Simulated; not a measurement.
# Mg2Ge (Fm-3m): zone-centre modes under pressure

Wanted: Grüneisen parameters and pressure coefficients of the modes of Mg2Ge (Fm-3m).

Calculated with an electronic-structure code; DFT PBEsol, scalar-relativistic, plane waves, PAW; PAW set soft_1.

The database entry behind the starting cell differs from later determinations by our own check (0.1 to 0.3 % short, probably kX units), so it need not match the best structure at ambient conditions.

## (1) Set-up

It takes space group Fm-3m (No. 225, cubic). The conventional cell has a = 6.378 Å, b = 6.378 Å, c = 6.378 Å, α = 90.00°, β = 90.00°, γ = 90.00°. Mg has 4 Ge at 2.76 Å nearest. Ge has 8 Mg at 2.76 Å nearest. Farther neighbours are not listed.

## (2) Relaxation

The cell and atoms are relaxed, since residual forces and stress would shift the frequencies.

input.yaml reads:

```yaml
crystal:
  lattice:
    - [0.0, 3.189, 3.189]
    - [3.189, 0.0, 3.189]
    - [3.189, 3.189, 0.0]
  atoms:
    - { symbol: Mg, position: [0.25, 0.25, 0.25] }
    - { symbol: Mg, position: [0.75, 0.75, 0.75] }
    - { symbol: Ge, position: [0.0, 0.0, 0.0] }
kpoints:
  mp_grid: { grid: [10, 10, 10] }
hamiltonian:
  xc: pbesol
  pseudopotentials: { kind: paw, paw: { folder: soft_1 }, xc_functional: pbe }
scf:
  occupations: { method: gaussian, width: 0.01 }
output:
  forces: true
  stress: true
  eigenvalues: true
relax:
  adjacent_minimum: "off"
  f_tol: 0.005
  max_steps: 80
  cell: { stress_tol: 0.05 }
```

On the command line:

```
$ dft run input.yaml --threads 4 --pin off --max-ram 10240MiB --backend cpu --events-out ev --progress --plain --runs-dir out
```

Numbers of over 12 decimals in the logs are rounded to 6 here.

The log of the run:

```text
Engine: dft, aarch64-unknown-linux-gnu
Pseudopotentials: kind: paw
Pseudopotential: Mg, paw, valence charge 10, recommended cutoff 420 eV (normal), soft_1/Mg.paw
Pseudopotential: Ge, paw, valence charge 14, recommended cutoff 420 eV (normal), soft_1/Ge.paw
Functional definition: PBEsol
  exchange = pbesol_x
  correlation = pbesol_c
Crystal: 3 atoms, lattice volume = 64.862 Å³
Basis set: ecut = 420 eV, 1243 PW (Γ), exchange–correlation on 64×64×64 points (8 copies of the dense FFT grid, shifted against one another)
Bands: 21, of which v1, the nominal top of the filled ones, is band 17 counted from 1 (16 counted from 0)
Symmetry: 48 space group operations
Space group: Fm-3m (ITA 225), of the structure as read, at distance tolerance 4.0e-5 Å
k-points: 47 of 1000
Non-local potential: Mg, projectors of the file, l = 0: 3, l = 1: 2, l = 2: 1
Non-local potential: Ge, projectors of the file, l = 0: 2, l = 1: 2, l = 2: 3, l = 3: 1
PAW form: soft (Blöchl's): semilocal exchange-correlation on the pseudo side does not see the compensation charge
PAW frozen core: Mg, regenerated for the run's functional, and the local potential with it (the file was generated under x = pbe(κ = 0.804, μ = 0.219515), c = pbe(β = 0.066725))
PAW frozen core: Ge, regenerated for the run's functional, and the local potential with it (the file was generated under x = pbe(κ = 0.804, μ = 0.219515), c = pbe(β = 0.066725))
PAW one-centre angular grid: Mg, 110 points (default); XC on 64 Gauss nodes
PAW one-centre angular grid: Ge, 590 points (default); XC on 64 Gauss nodes
Initial density: superposition of atomic densities (chi_scale 0.1, normalization cell, long waves kept (reshape's long-wave potential 0.00 eV rms))
Initial wavefunctions: pseudopotential atomic-orbital guess
Functional: x = pbesol(κ = 0.804, μ = 0.123457), c = pbesol(β = 0.046)
SCF iter   1: F=—  HF=-8078.546802 eV  |F-HF|=—  |Δ(HF+E_count)|=         —  Δρ=3.25e-2  dr2=5.53e-1  ethr=3.10e-3  ⟨swp⟩=6.1  Hψ=4444  notcnv=0
preconditioner: auto → none  [insulator: Δε(μ)=0.253 eV  Ē_g=7.514 eV  σ=0.010 eV  W_gap=1.00  n_scr=14 (ndim 8)  ℏωp=13.0 eV  f_vac=0.000  D(μ)=0.00/eV (n_scr^D=0)  ε∞_Penn≈4.0]
SCF iter   2: F=—  HF=-8078.452302 eV  |F-HF|=—  |Δ(HF+E_count)|=   9.45e-2  Δρ=1.32e-2  dr2=8.56e-2  ethr=1.63e-3  ⟨swp⟩=2.0  Hψ=1973  notcnv=0
SCF iter   3: F=—  HF=-8078.463223 eV  |F-HF|=—  |Δ(HF+E_count)|=   1.09e-2  Δρ=3.07e-3  dr2=5.22e-3  ethr=2.52e-4  ⟨swp⟩=2.0  Hψ=1598  notcnv=0
SCF iter   4: F=—  HF=-8078.462072 eV  |F-HF|=—  |Δ(HF+E_count)|=   1.15e-3  Δρ=1.35e-3  dr2=4.76e-4  ethr=1.54e-5  ⟨swp⟩=2.5  Hψ=1646  notcnv=0
SCF iter   5: F=—  HF=-8078.462396 eV  |F-HF|=—  |Δ(HF+E_count)|=   3.24e-4  Δρ=2.65e-4  dr2=4.35e-5  ethr=1.40e-6  ⟨swp⟩=2.0  Hψ=1595  notcnv=0
SCF iter   6: F=—  HF=-8078.462376 eV  |F-HF|=—  |Δ(HF+E_count)|=   2.04e-5  Δρ=1.23e-5  dr2=3.54e-8  ethr=2.94e-10  ⟨swp⟩=5.1  Hψ=5408  notcnv=0
SCF iter   7: F=-8078.462376 eV  HF=-8078.462376 eV  |F-HF|=1.09e-9  |Δ(HF+E_count)|=   5.81e-8  Δρ=2.29e-6  dr2=1.37e-9  ethr=1.04e-10  ⟨swp⟩=4.3  Hψ=3311  notcnv=0
SCF 1 converged in 7 iterations: F = -8078.462376 eV  dr2 = 1.37e-9
  greatest PAW one-centre occupation: 1.000 electrons in one spin orbital (limit 2), on the Mg atom at site 1 (counted from 0), in its partial waves of l = 0
relax step   1: F+E_penalty+E_count = -8078.46237582 eV  Δ(F+E_penalty+E_count) = +0.000e0 eV  max|allowed force component| = 3.392e-17 eV/Å  Δτ_max = 0.0000 Å  P = -0.345 GPa  Ω = 64.862 Å³  (7 SCF iters, dr2 threshold 1.00e-7 eV, accepted)
Crystal: 3 atoms, lattice volume = 64.343 Å³
Initial density: handed on by an earlier stage of this run
Initial wavefunctions: those handed on with the density
iter 1 solved again at ethr=1.58e-7 eV; its pass at ethr=3.10e-3 eV (dr2=5.36e-5 eV) is discarded
SCF iter   1: F=—  HF=-8078.462867 eV  |F-HF|=—  |Δ(HF+E_count)|=         —  Δρ=2.40e-4  dr2=5.01e-5  ethr=1.58e-7  ⟨swp⟩=2.5  Hψ=5357  notcnv=0
preconditioner: auto → none  [insulator: Δε(μ)=0.083 eV  Ē_g=7.441 eV  σ=0.010 eV  W_gap=1.00  n_scr=14 (ndim 8)  ℏωp=13.1 eV  f_vac=0.021  D(μ)=0.00/eV (n_scr^D=0)  ε∞_Penn≈4.1]
SCF iter   2: F=—  HF=-8078.462852 eV  |F-HF|=—  |Δ(HF+E_count)|=   1.45e-5  Δρ=1.12e-4  dr2=8.45e-6  ethr=1.47e-7  ⟨swp⟩=1.0  Hψ=987  notcnv=0
SCF iter   3: F=-8078.462851 eV  HF=-8078.462851 eV  |F-HF|=5.24e-8  |Δ(HF+E_count)|=   1.26e-6  Δρ=1.53e-5  dr2=1.30e-7  ethr=8.75e-10  ⟨swp⟩=4.0  Hψ=4038  notcnv=0
SCF 2 converged in 3 iterations: F = -8078.462851 eV  dr2 = 1.30e-7
relax step   2: F+E_penalty+E_count = -8078.46285069 eV  Δ(F+E_penalty+E_count) = -4.749e-4 eV  max|allowed force component| = 4.857e-17 eV/Å  Δτ_max = 0.0000 Å  P = +0.073 GPa  Ω = 64.343 Å³  energy of the carried Pulay correction = +2.944e-5 eV  (3 SCF iters, dr2 threshold 2.98e-7 eV, accepted)
Crystal: 3 atoms, lattice volume = 64.433 Å³
iter 1 solved again at ethr=2.79e-9 eV; its pass at ethr=3.10e-3 eV (dr2=9.48e-7 eV) is discarded
SCF iter   1: F=—  HF=-8078.462870 eV  |F-HF|=—  |Δ(HF+E_count)|=         —  Δρ=2.95e-5  dr2=8.17e-7  ethr=2.79e-9  ⟨swp⟩=3.0  Hψ=5415  notcnv=0
preconditioner: auto → none  [insulator: Δε(μ)=0.082 eV  Ē_g=7.434 eV  σ=0.010 eV  W_gap=1.00  n_scr=14 (ndim 8)  ℏωp=13.1 eV  f_vac=0.023  D(μ)=0.00/eV (n_scr^D=0)  ε∞_Penn≈4.1]
SCF iter   2: F=—  HF=-8078.462866 eV  |F-HF|=—  |Δ(HF+E_count)|=   4.27e-6  Δρ=1.38e-5  dr2=1.43e-7  ethr=2.40e-9  ⟨swp⟩=2.1  Hψ=1535  notcnv=0
SCF iter   3: F=-8078.462866 eV  HF=-8078.462866 eV  |F-HF|=1.01e-8  |Δ(HF+E_count)|=   3.75e-8  Δρ=2.98e-6  dr2=8.23e-9  ethr=3.93e-11  ⟨swp⟩=2.9  Hψ=3809  notcnv=0
SCF 3 converged in 3 iterations: F = -8078.462866 eV  dr2 = 8.23e-9
relax step   3: F+E_penalty+E_count = -8078.46286594 eV  Δ(F+E_penalty+E_count) = -1.525e-5 eV  max|allowed force component| = 6.900e-17 eV/Å  Δτ_max = 0.0000 Å  P = -0.001 GPa  Ω = 64.433 Å³  energy of the carried Pulay correction = +2.431e-5 eV  (3 SCF iters, dr2 threshold 1.33e-8 eV, accepted)
Initial wavefunctions: pseudopotential atomic-orbital guess (no wavefunctions were taken with the density)
iter 1 solved again at ethr=4.00e-8 eV; its pass at ethr=3.10e-3 eV (dr2=1.36e-5 eV) is discarded
SCF iter   1: F=—  HF=-8078.462846 eV  |F-HF|=—  |Δ(HF+E_count)|=         —  Δρ=3.92e-6  dr2=9.11e-9  ethr=4.00e-8  ⟨swp⟩=4.0  Hψ=7382  notcnv=0
SCF iter   2: F=—  HF=-8078.462842 eV  |F-HF|=—  |Δ(HF+E_count)|=   3.54e-6  Δρ=1.76e-6  dr2=6.06e-10  ethr=2.68e-11  ⟨swp⟩=2.8  Hψ=1954  notcnv=0
SCF iter   3: F=—  HF=-8078.462842 eV  |F-HF|=—  |Δ(HF+E_count)|=  3.69e-10  Δρ=8.53e-7  dr2=1.89e-10  ethr=1.78e-12  ⟨swp⟩=2.0  Hψ=1410  notcnv=0
SCF iter   4: F=-8078.462842 eV  HF=-8078.462842 eV  |F-HF|=1.82e-12  |Δ(HF+E_count)|=  6.91e-11  Δρ=7.56e-8  dr2=1.75e-12  ethr=1.00e-12  ⟨swp⟩=4.4  Hψ=4598  notcnv=0
SCF 4 converged in 4 iterations: F = -8078.462842 eV  dr2 = 1.75e-12
relax step   4: F+E_penalty+E_count = -8078.46284204 eV  Δ(F+E_penalty+E_count) = +2.390e-5 eV  max|allowed force component| = 7.710e-17 eV/Å  Δτ_max = 0.0000 Å  P = -0.000 GPa  Ω = 64.433 Å³  stress off target by 4.67e-4 GPa  SCF on the basis re-selected at this cell (its energy is not comparable with the rows above)  (4 SCF iters)
basis re-selected at this cell: Δ(F+E_penalty+E_count) = +2.390e-5 eV, ΔP = +0.000 GPa vs the last step (what re-selecting the basis moved, of the pressure what is left beyond the Pulay correction that the steps carried, after the strain that the cell walked since its last selection, with what the two solves' SCF thresholds leave and, on support functions, any second-order correction that the steps lacked; it is no m [...]
SCF converged after 4 iterations
Free energy (F): -8078.462842 eV
Harris-Foulkes:  -8078.462842 eV  (|F-HF|=1.82e-12)
Internal energy: -8078.462842 eV  (E = F + TS)
E sigma→0 (E₀):  -8078.462842 eV
Fermi energy:    6.899770 eV
--- Per-component energies (eV) ---
  E_band       = -849.864907
  E_kinetic    = 233.668528
  E_local      = -5694.027558  (includes V_loc(G=0)·N_el)
  E_nonlocal   = 610.539239
  E_hartree    = 2255.360300
  E_xc         = -124.032826
  E_vxc        = -133.843157  (∫ρ·V_xc dr)
  E_paw        = -2552.264597  (= ΣΔE_a)
  E_vpaw       = -376.922241  (= ΣTr[D̂ρ^β])
  E_aug_tail   = -0.000311  (compensation charges beyond the density's cutoff)
  E_ewald      = -2808.741280
  E_core_change = 1.035662  (= ΣΔE_core)
  E_smearing   = -0.000000  (= −TS)
  E_closure    = 0.000000  (closes the sum)
  Σ components = -8078.462842   (vs F -8078.462842, Δ=0.00e0)
--- Forces (eV/Å), atoms counted from 1 ---
  atom   1  Mg     0.00000000     0.00000000     0.00000000
  atom   2  Mg    -0.00000000    -0.00000000    -0.00000000
  atom   3  Ge     0.00000000    -0.00000000     0.00000000
  max |Σ_I F_I| component: 4.63e-17 eV/Å
--- Stress (GPa, compression-positive) ---
       -0.000467      -0.000000      -0.000000
       -0.000000      -0.000467      -0.000000
       -0.000000      -0.000000      -0.000467
  P = ⅓ Tr σ = -0.0005 GPa (-0.005 kbar)
--- Band table (eV; the first three rows and the last of 47) ---
  k-point 0: bands = [... 13 lower, -2.9321, 6.8588, 6.8588, 6.8588, 7.8929, 9.6981, 9.6981, 9.6981]
  k-point 1: bands = [... 13 lower, -2.8477, 5.8488, 6.7528, 6.7528, 8.4576, 9.8901, 9.8901, 9.9630]
  k-point 2: bands = [... 13 lower, -2.6046, 4.4810, 6.5279, 6.5279, 8.4161, 10.1599, 10.1599, 11.0466]
  k-point 46: bands = [... 13 lower, -1.1893, 2.8693, 3.5301, 4.1744, 9.0587, 9.7535, 11.2064, 11.6581]
--- Relaxed structure (3 steps of the walk, 3 accepted, 1 SCFs on fresh bases) ---
  F+E_penalty+E_count = -8078.46284204 eV   max|allowed force component| = 7.710e-17 eV/Å   (the final SCF, on the basis selected at the relaxed cell)
  cell:  # Å, volume = 64.4332 Å³
    - [0, 3.181948, 3.181948]
    - [3.181948, 0, 3.181948]
    - [3.181948, 3.181948, 0]
  atoms:
    - { symbol: Mg, position: [0.25, 0.25, 0.25] }
    - { symbol: Mg, position: [0.750000, 0.750000, 0.750000] }
    - { symbol: Ge, position: [0, 0, 0] }
```

The job ended after 4 s (4 threads of Arm Neoverse V1, shared host; peak memory 0.39 GiB; 14 s of CPU time).

Step by step:

| step | energy less that of the first step (eV) | largest force component (eV/Å) | pressure (GPa) | volume (Å³) |
| --- | --- | --- | --- | --- |
| 1 | 0.0000 | 0.0000 | -0.34 | 64.86 |
| 2 | -0.0005 | 0.0000 | 0.07 | 64.34 |
| 3 | -0.0005 | 0.0000 | 0.00 | 64.43 |
| 4* | -0.0005 | 0.0000 | 0.00 | 64.43 |

Relaxation steps marked * repeat the geometry before them on a plane-wave basis chosen anew for their cell, so energy and pressure can jump there.

Forces are held to the 48 operations that the run works with; a distortion that breaks them can't arise in this run.

| conventional cell, symmetrised | before | after | change |
| --- | --- | --- | --- |
| a (Å) | 6.378 | 6.364 | -0.2 % |
| b (Å) | 6.378 | 6.364 | -0.2 % |
| c (Å) | 6.378 | 6.364 | -0.2 % |
| volume (Å³/atom) | 21.62 | 21.48 | -0.7 % |

Final coordinates:

```cif
data_structure
_symmetry_space_group_name_H-M 'P 1'
_symmetry_Int_Tables_number 1
_cell_length_a 4.5000
_cell_length_b 4.5000
_cell_length_c 4.5000
_cell_angle_alpha 60.000
_cell_angle_beta 60.000
_cell_angle_gamma 60.000
_cell_volume 64.43
loop_
_atom_site_label
_atom_site_type_symbol
_atom_site_fract_x
_atom_site_fract_y
_atom_site_fract_z
_atom_site_occupancy
Mg1 Mg 0.25000 0.25000 0.25000 1
Mg2 Mg 0.75000 0.75000 0.75000 1
Ge3 Ge 0.00000 0.00000 0.00000 1
```

This step gave:

| Item | Value |
| --- | --- |
| pressure | -4.67e-4 GPa |
| gap on the k-mesh | 0.08199 eV |
| volume per atom | 21.48 Å³ |

In this step the volume went from 21.62 to 21.48 Å³/atom.

## (3) Tight relaxation

Phonons need small forces and stress, so the relaxation is finished with tight tolerances on 12×12×12 k points.

input.yaml, the sections that differ from step 2:

```yaml
crystal:
  lattice:
    - [0.0, 3.1819484385, 3.1819484385]
    - [3.1819484385, 0.0, 3.1819484385]
    - [3.1819484385, 3.1819484385, 0.0]
  atoms:
    - { symbol: Mg, position: [0.25, 0.25, 0.25] }
    - { symbol: Mg, position: [0.75, 0.75, 0.75] }
    - { symbol: Ge, position: [0.0, 0.0, 0.0] }
kpoints:
  mp_grid: { grid: [12, 12, 12] }
output:
  forces: true
  stress: true
  eigenvalues: true
  write_density: true
  write_potential: true
  elf: true
  volumetric_format: npy
relax:
  adjacent_minimum: "off"
  f_tol: 0.001
  max_steps: 60
  cell: { stress_tol: 0.01 }
# hamiltonian, scf: as in step 2
```

The log of the run:

```text
[...]
Crystal: 3 atoms, lattice volume = 64.433 Å³
Basis set: ecut = 420 eV, 1243 PW (Γ), exchange–correlation on 64×64×64 points (8 copies of the dense FFT grid, shifted against one another)
Bands: 21, of which v1, the nominal top of the filled ones, is band 17 counted from 1 (16 counted from 0)
Symmetry: 48 space group operations
[...]
k-points: 72 of 1728
[...]
--- Relaxed structure (1 steps of the walk, 1 accepted, 1 SCFs on fresh bases) ---
[...]
cell:  # Å, volume = 64.4332 Å³
    - [0.0, 3.1819484385, 3.1819484385]
    - [3.1819484385, 0.0, 3.1819484385]
    - [3.1819484385, 3.1819484385, 0.0]
  atoms:
    - { symbol: Mg, position: [0.25, 0.25, 0.25] }
    - { symbol: Mg, position: [0.750000, 0.750000, 0.750000] }
    - { symbol: Ge, position: [0.0, 0.0, 0.0] }
[key lines of the parts left out:]
SCF converged after 5 iterations
Free energy (F): -8078.463689 eV
Fermi energy:    6.899448 eV
P = ⅓ Tr σ = 0.0051 GPa (0.051 kbar)
```

Wall time 3.9 s (4 threads); peak memory 0.41 GiB; 14 s of CPU time.

Little changed from the start: no atom moved by 0.005 Å and no cell edge by 0.1 %.

This step gave:

- pressure: 0.005096 GPa
- gap on the k-mesh: 0.08256 eV

Valence density in the ac plane of a cell with a along [110], b along [-110] and c along [001] of the cube at fractional y = 0.000, with atoms of Mg and Ge within 0.2 Å of it. It is the smooth field of the valence electrons, not physical close to the nuclei.

Ten steps, logarithmic in the rise over the least value, from '0' (0 e/Å³) to '9' (34 e/Å³), each cell a mean:
```
8521000001268731000001137
4211000001124321000000123
1110035300111110014410011
0000278720000000048840000
0000278720000000058840000
0000035300000000014410000
0000000000000000000000000
0000000000000000000000000
0000000000000000000000000
0000000000000000000000000
0000012100000000001100000
0000157510000000037730000
0000279720000000059850000
1100157510011100037730001
2110012100112211002200112
6411000001146521000000125
9621000001269841100001148
```
Columns run along a (9.0 Å), rows up along c (6.4 Å), edges of the conventional cell, whose origin can differ from the input's. Atoms in or near the plane, at fractional coordinates: Mg at (0.25, 0.25), Mg at (0.75, 0.25), Mg at (0.25, 0.75), Mg at (0.75, 0.75), Ge at (0.00, 0.00), Ge at (0.50, 0.00).

Electrostatic potential energy in the ac plane of a cell with a along [110], b along [-110] and c along [001] of the cube at fractional y = 0.000, with atoms of Mg and Ge within 0.2 Å of it. With pseudopotentials it is smooth inside the atoms' cores, unlike the true potential.

Ten even steps from '_' (-76 eV) to '@' (10 eV), each cell a mean:
```
######@@@@@@@@@@@@@@##########%%@@@@@@@@@@@@%%####
####%%@@@@%%%%%%@@@@%%######%%@@@@@@%%%%@@@@@@%%##
%%@@@@@@%%**==**%%@@@@@@%%%%@@@@@@##====##@@@@@@%%
@@@@@@@@**..__..##@@@@@@@@@@@@@@%%==____==%%@@@@@@
@@@@@@@@**..__..##@@@@@@@@@@@@@@%%==____==%%@@@@@@
@@@@@@@@%%++==++%%@@@@@@@@@@@@@@@@##====##@@@@@@@@
@@@@@@@@@@%%%%%%@@@@@@@@@@@@@@@@@@@@%%%%@@@@@@@@@@
@@@@@@@@@@@@@@@@@@@@@@@@@@@@@@@@@@@@@@@@@@@@@@@@@@
@@@@@@@@@@@@@@@@@@@@@@@@@@@@@@@@@@@@@@@@@@@@@@@@@@
@@@@@@@@@@@@@@@@@@@@@@@@@@@@@@@@@@@@@@@@@@@@@@@@@@
@@@@@@@@%%######@@@@@@@@@@@@@@@@@@%%####%%@@@@@@@@
@@@@@@@@##--..--##@@@@@@@@@@@@@@%%++..::++%%@@@@@@
@@@@@@@@**..__..**@@@@@@@@@@@@@@%%--____--%%@@@@@@
@@@@@@@@##--..--##@@@@@@@@@@@@@@%%++....++%%@@@@@@
##%%@@@@%%##**##@@@@@@%%##%%%%@@@@%%####%%@@@@%%%%
####%%@@@@@@@@@@@@@@%%########@@@@@@@@@@@@@@%%####
######@@@@@@@@@@@@@@##########%%@@@@@@@@@@@@%%####
```
Columns run along a (9.0 Å; values clipped at the 3rd and 97th percentile), rows up along c (6.4 Å), edges of the conventional cell, whose origin can differ from the input's. Atoms in or near the plane, at fractional coordinates: Mg at (0.25, 0.25), Mg at (0.75, 0.25), Mg at (0.25, 0.75), Mg at (0.75, 0.75), Ge at (0.00, 0.00), Ge at (0.50, 0.00).

ELF in the ac plane of a cell with a along [110], b along [-110] and c along [001] of the cube at fractional y = 0.000, with atoms of Mg and Ge within 0.2 Å of it. It is the smooth field of the valence electrons, not physical close to the nuclei.

Ten even steps from '0' (0.02) to '9' (0.67), each cell a mean:
```
2379953599733258974479853
5689511259864579831138975
8897123227988899313314998
9983242323899996133331699
6641232421566653132330356
2221023201222221013310122
0011100011100011100001110
0001233321000001233332100
0002344431000001234432100
0011221221000001221121100
1111011101111111001100111
4431143311344432024320234
7762231322677774132231477
8994233415998997233422899
6798312138976789611116987
3589731389853469952259963
6369964699635348985589843
```
Columns run along a (9.0 Å), rows up along c (6.4 Å), edges of the conventional cell, whose origin can differ from the input's. Atoms in or near the plane, at fractional coordinates: Mg at (0.25, 0.25), Mg at (0.75, 0.25), Mg at (0.25, 0.75), Mg at (0.75, 0.75), Ge at (0.00, 0.00), Ge at (0.50, 0.00).

The forces vanish by symmetry and the pressure is 0.005 GPa, within the tolerances set. The cell now holds 21.48 Å³/atom.

(Part 1 of 2 ends here.)

[Logs are printed without paths, hosts, clocks, repeated set-up lines and the standing remarks that a program may print on its own settings, such as how far it seeks lower states.]

[Hosts, paths, dates, database ids (printed as entryN), source tags and the programs' standing remarks are cut or masked in the printed files.]
